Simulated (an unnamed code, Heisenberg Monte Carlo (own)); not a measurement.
# BaCr2As2: the spin model worked by hand

The couplings of BaCr2As2 come from one DFT run. What ordering temperature do they give in mean field, and can the program's values be reproduced by hand?

Program: the unnamed code. Level of theory: PBEsol; plane-wave spin-polarised DFT, collinear, default PAW files, exchange couplings from one run's states. Results are calculated unless marked as measured.

**What experiment says.**

For BaCr2As2, ThCr2Si2 type tetragonal (polycrystalline), “Antiferromagnetic structure and electronic properties of BaCr2As2 and BaCrFeAs2” (2017, arxiv:1701.03127) gives, by powder neutron diffraction: ordering temperature (Neel temperature) 580 ± 10 K.

In doubt: couplings from runs with rigid moments are approximate, which bears on exchange couplings and what follows from them; warnings of the run leave room for a lower electronic state (unnamed code), so energies may not be the lowest and differences between runs may mislead.

## 1. Set-up

Symmetry: I4/mmm, No. 139, tetragonal system. Conventional cell: a = 4.130 Å, b = 4.130 Å, c = 12.993 Å, α = 90.00°, β = 90.00°, γ = 90.00°. Ba has 8 As at 3.50 Å and 8 Cr at 3.85 Å nearest. Cr has 4 As at 2.45 Å and 4 Cr at 2.92 Å and 4 Ba at 3.85 Å nearest. As has 4 Cr at 2.45 Å and 4 Ba at 3.50 Å nearest. Farther neighbours are not listed.

## 2. What the run gave

The input, input.yaml:

```yaml
crystal:
  lattice:
    - [-4.130208, 4.130208, 12.993382]
    - [0.0, 0.0, 12.993382]
    - [0.0, 4.130208, 0.0]
  atoms:
    - { symbol: Ba, position: [0.0, 0.0, 0.0] }
    - { symbol: Ba, position: [0.5, 0.0, 0.0] }
    - { symbol: Cr, position: [0.0, 0.25, 0.5], spin: 2.4 }
    - { symbol: Cr, position: [0.5, 0.25, 0.5], spin: -2.4 }
    - { symbol: Cr, position: [0.5, 0.75, 0.5], spin: -2.4 }
    - { symbol: Cr, position: [0.0, 0.75, 0.5], spin: 2.4 }
    - { symbol: As, position: [0.0, 0.351788, 0.0] }
    - { symbol: As, position: [0.5, 0.351788, 0.0] }
    - { symbol: As, position: [0.0, 0.648212, 0.0] }
    - { symbol: As, position: [0.5, 0.648212, 0.0] }
magnetization:
  spin_polarized: true
kpoints:
  mp_grid: { grid: [6, 12, 12] }
  band_path:
    path:
      - [0.0, 0.0, 0.0]
      - [0.5, 0.0, 0.5]
      - [0.0, 0.0, 0.5]
      - [0.0, 0.0, 0.0]
      - [0.5, 0.5, 0.0]
      - [1.0, 0.5, 0.5]
      - [0.5, 0.5, 0.5]
    npoints: 11
hamiltonian:
  xc: pbesol
scf:
  occupations: { method: fermi_dirac, width: 0.1 }
  lower_state_search: "off"
output:
  write_bands: true
  eigenstates:
    nscf_kmesh: { grid: [6, 12, 12] }
    top_band: c136
    exchange_couplings: { magnetic: [{ species: Cr }] }
checkpoint:
  read: ground.run
```

Command:

```sh
> dft run input.yaml --threads 4 --pin off --max-ram 8192MiB --backend cpu --events-out ev --progress --plain --runs-dir out
```

Numbers of over 12 decimals in the logs are rounded to 6 here.

Output:

```text
[...]
k-point 0 ↑: bands = [... 64 lower, 10.8565, 11.5569, 11.8563, 11.9739, 11.9739, 12.1689, 12.1689, 12.2589, ... 16 higher]
  k-point 1 ↑: bands = [... 64 lower, 10.8614, 11.6822, 11.7225, 11.7335, 11.9459, 11.9555, 12.1780, 12.1813, ... 16 higher]
  k-point 2 ↑: bands = [... 64 lower, 10.7477, 11.2321, 11.4599, 11.5682, 11.7546, 11.9804, 12.0703, 12.4092, ... 16 higher]
  k-point 99 ↓: bands = [... 64 lower, 10.2026, 10.2026, 10.5794, 10.5794, 10.7035, 10.7035, 12.2992, 12.2992, ... 16 higher]
[key lines of the parts left out:]
SCF converged after 3 iterations
Magnetization: 0.0000 μB (68.0000 up, 68.0000 down)
Free energy (F): -44378.845953 eV
Fermi energy:    11.398630 eV
```

Run time: 6.8 min. Hardware: 4 threads of Arm Neoverse V2, shared host; peak memory 4.5 GiB.

No rotation is typed; constrained moments failed or did not fit here, and the run fell back to rigid ones.

This run about the antiferromagnetic state, at rigid moments, gave the couplings below. The convention is E = −Σ J_ij e_i·e_j over ordered pairs of unit vectors, so every pair counts twice and J > 0 favours parallel moments. The Cr atoms that carry the moments see the same couplings, so one of them stands for all; s is +1 for neighbours whose moment is parallel in this state and −1 for opposed ones.

```tsv
distance (Å)	neighbours z	s	J (meV)
2.92	4	-1	-4.15
4.13	4	+1	26.1
5.84	4	+1	-3.75
6.50	2	+1	1.81
6.53	8	-1	-0.207
7.12	8	-1	-0.606
```

Shells beyond 7.12 Å are left out: from this cut on the running sum stays, over the next shells, within 2.5 % of the sum out to 10.5 Å, so closeness to the program's value is partly built in; the exercise shows the formula.

## 3. The molecular field

Replace the neighbours of one spin by their thermal mean, ⟨e_j⟩ = s_j m ẑ. Since each pair enters the energy twice, the spin feels E = −h e_z with h = 2 J₀ m and J₀ = Σ z s J. A classical unit vector in this field has m = L(h/k_BT), and the Langevin function starts as L(x) ≈ x/3. A solution with m ≠ 0 first appears where 2 J₀/(3 k_BT) = 1.

| distance (Å) | z × s × J | term (meV) | running J₀ (meV) | 2 J₀/3k_B (K) |
| --- | --- | --- | --- | --- |
| 2.92 | 4 × (-1) × (-4.15) | 16.6 | 16.6 | 128 |
| 4.13 | 4 × (+1) × (26.1) | 104 | 121 | 936 |
| 5.84 | 4 × (+1) × (-3.75) | -15 | 106 | 820 |
| 6.50 | 2 × (+1) × (1.81) | 3.62 | 110 | 848 |
| 6.53 | 8 × (-1) × (-0.207) | 1.66 | 111 | 861 |
| 7.12 | 8 × (-1) × (-0.606) | 4.85 | 116 | 898 |

With k_B = 0.08617 meV/K: T = 2 × 116.1 / (3 × 0.08617) = 898 K. The program, summing all shells, gives 882 K.

## 4. Energies of other orders

The energy of a collinear order is −Σ z s J a spin, with the signs s of that order. Summed by program over every pair out to 10.5 Å, against the free energies of self-consistent runs at a smearing of 0.1 eV (meV a magnetic atom, above «antiferro q=(1/2,1/2,1/2) +−−+»; q in fractions of the reciprocal vectors of the smallest cell):

| typed order | from the couplings | self-consistent | largest moment (μB) |
| --- | --- | --- | --- |
| antiferro +− | 16.2 | 19.0 | 2.40 |
| ferro ++ | 55.6 | 81.7 | 2.14 |
| antiferro q=(0,0,1/2) +−−+ | 237 | 193 | 2.20 |

## 5. What came out

```
J₀ from the table                     : 116 meV
mean-field temperature by hand        : 898 K
mean-field temperature of the program : 882 K
```

What this shows: The table gives J₀ = 116 meV and a mean-field temperature of 898 K, 1.9 % from the program's value. Summed by distance, the neighbours at 4.13 Å support the order most, with 104 meV. The negative terms, 1 of 6, work against the order and lower J₀ by 15 meV together. The couplings miss the energies of the other orders by up to 32 %; leaving out the last 1 Å of pairs moves the sums by up to 6.95 meV. Fluctuations lower the estimate: 550 K by Tyablikov and 565 K by Monte Carlo (own code), smoothed heat-capacity peak, against 882 K in mean field.

**Limits.** The temperatures are classical; quantum spins would order higher, so which level comes nearest to experiment can rest on a cancellation. On simple test lattices, Monte Carlo cells of this size put the heat-capacity peak about 5 % under the transition. Couplings at another state differ pair by pair by 16 % of their summed size (both at rigid moments), so a Heisenberg model is only rough here. In sibling runs with other settings (strain; 3 of 3 at rigid moments) the mean-field temperature, where this order stays the lowest by its couplings, runs from 781 to 875 K. This exercise is set only for crystals whose listed pairs give the program's mean-field value within 4 %, so that agreement is no test of the method. Temperatures are for classical spins of fixed length. Couplings at rigid moments can miss size and sign. The cell is a computed entry of a database, at its computed volume; whether it is the phase that this substance takes at low temperature was not checked, so the results belong to this structure alone. The program's own search for lower states was off in the run that this rests on.

Comparison with the measured values:

| quantity | measured | mean field, by hand | Tyablikov | Monte Carlo (own code), smoothed heat-capacity peak |
| --- | --- | --- | --- | --- |
| ordering temperature (K) | 580 | 898 (+54.9 %) | 550 (-5.1 %) | 565 (-2.6 %) |

Measured values from arxiv:1701.03127 (2017).

**Verdict.** For the ordering temperature, of the levels listed nearest comes Monte Carlo (own code), smoothed heat-capacity peak (-2.6 %) and farthest mean field, by hand (+54.9 %). No cell relaxation is part of this session.

[Logs and program files are shortened in this print: banners, set-up blocks, solver, clock and traceback lines can be left out without a mark of their own.]

[Logs are printed without paths, hosts, clocks, repeated set-up lines and the standing remarks that a program may print on its own settings, such as how far it seeks lower states.]

[Hosts, paths, dates, database ids (printed as entryN), source tags and the programs' standing remarks are cut or masked in the printed files.]

[Where a cell is said to come from a database of computed structures, the database is the Materials Project.]
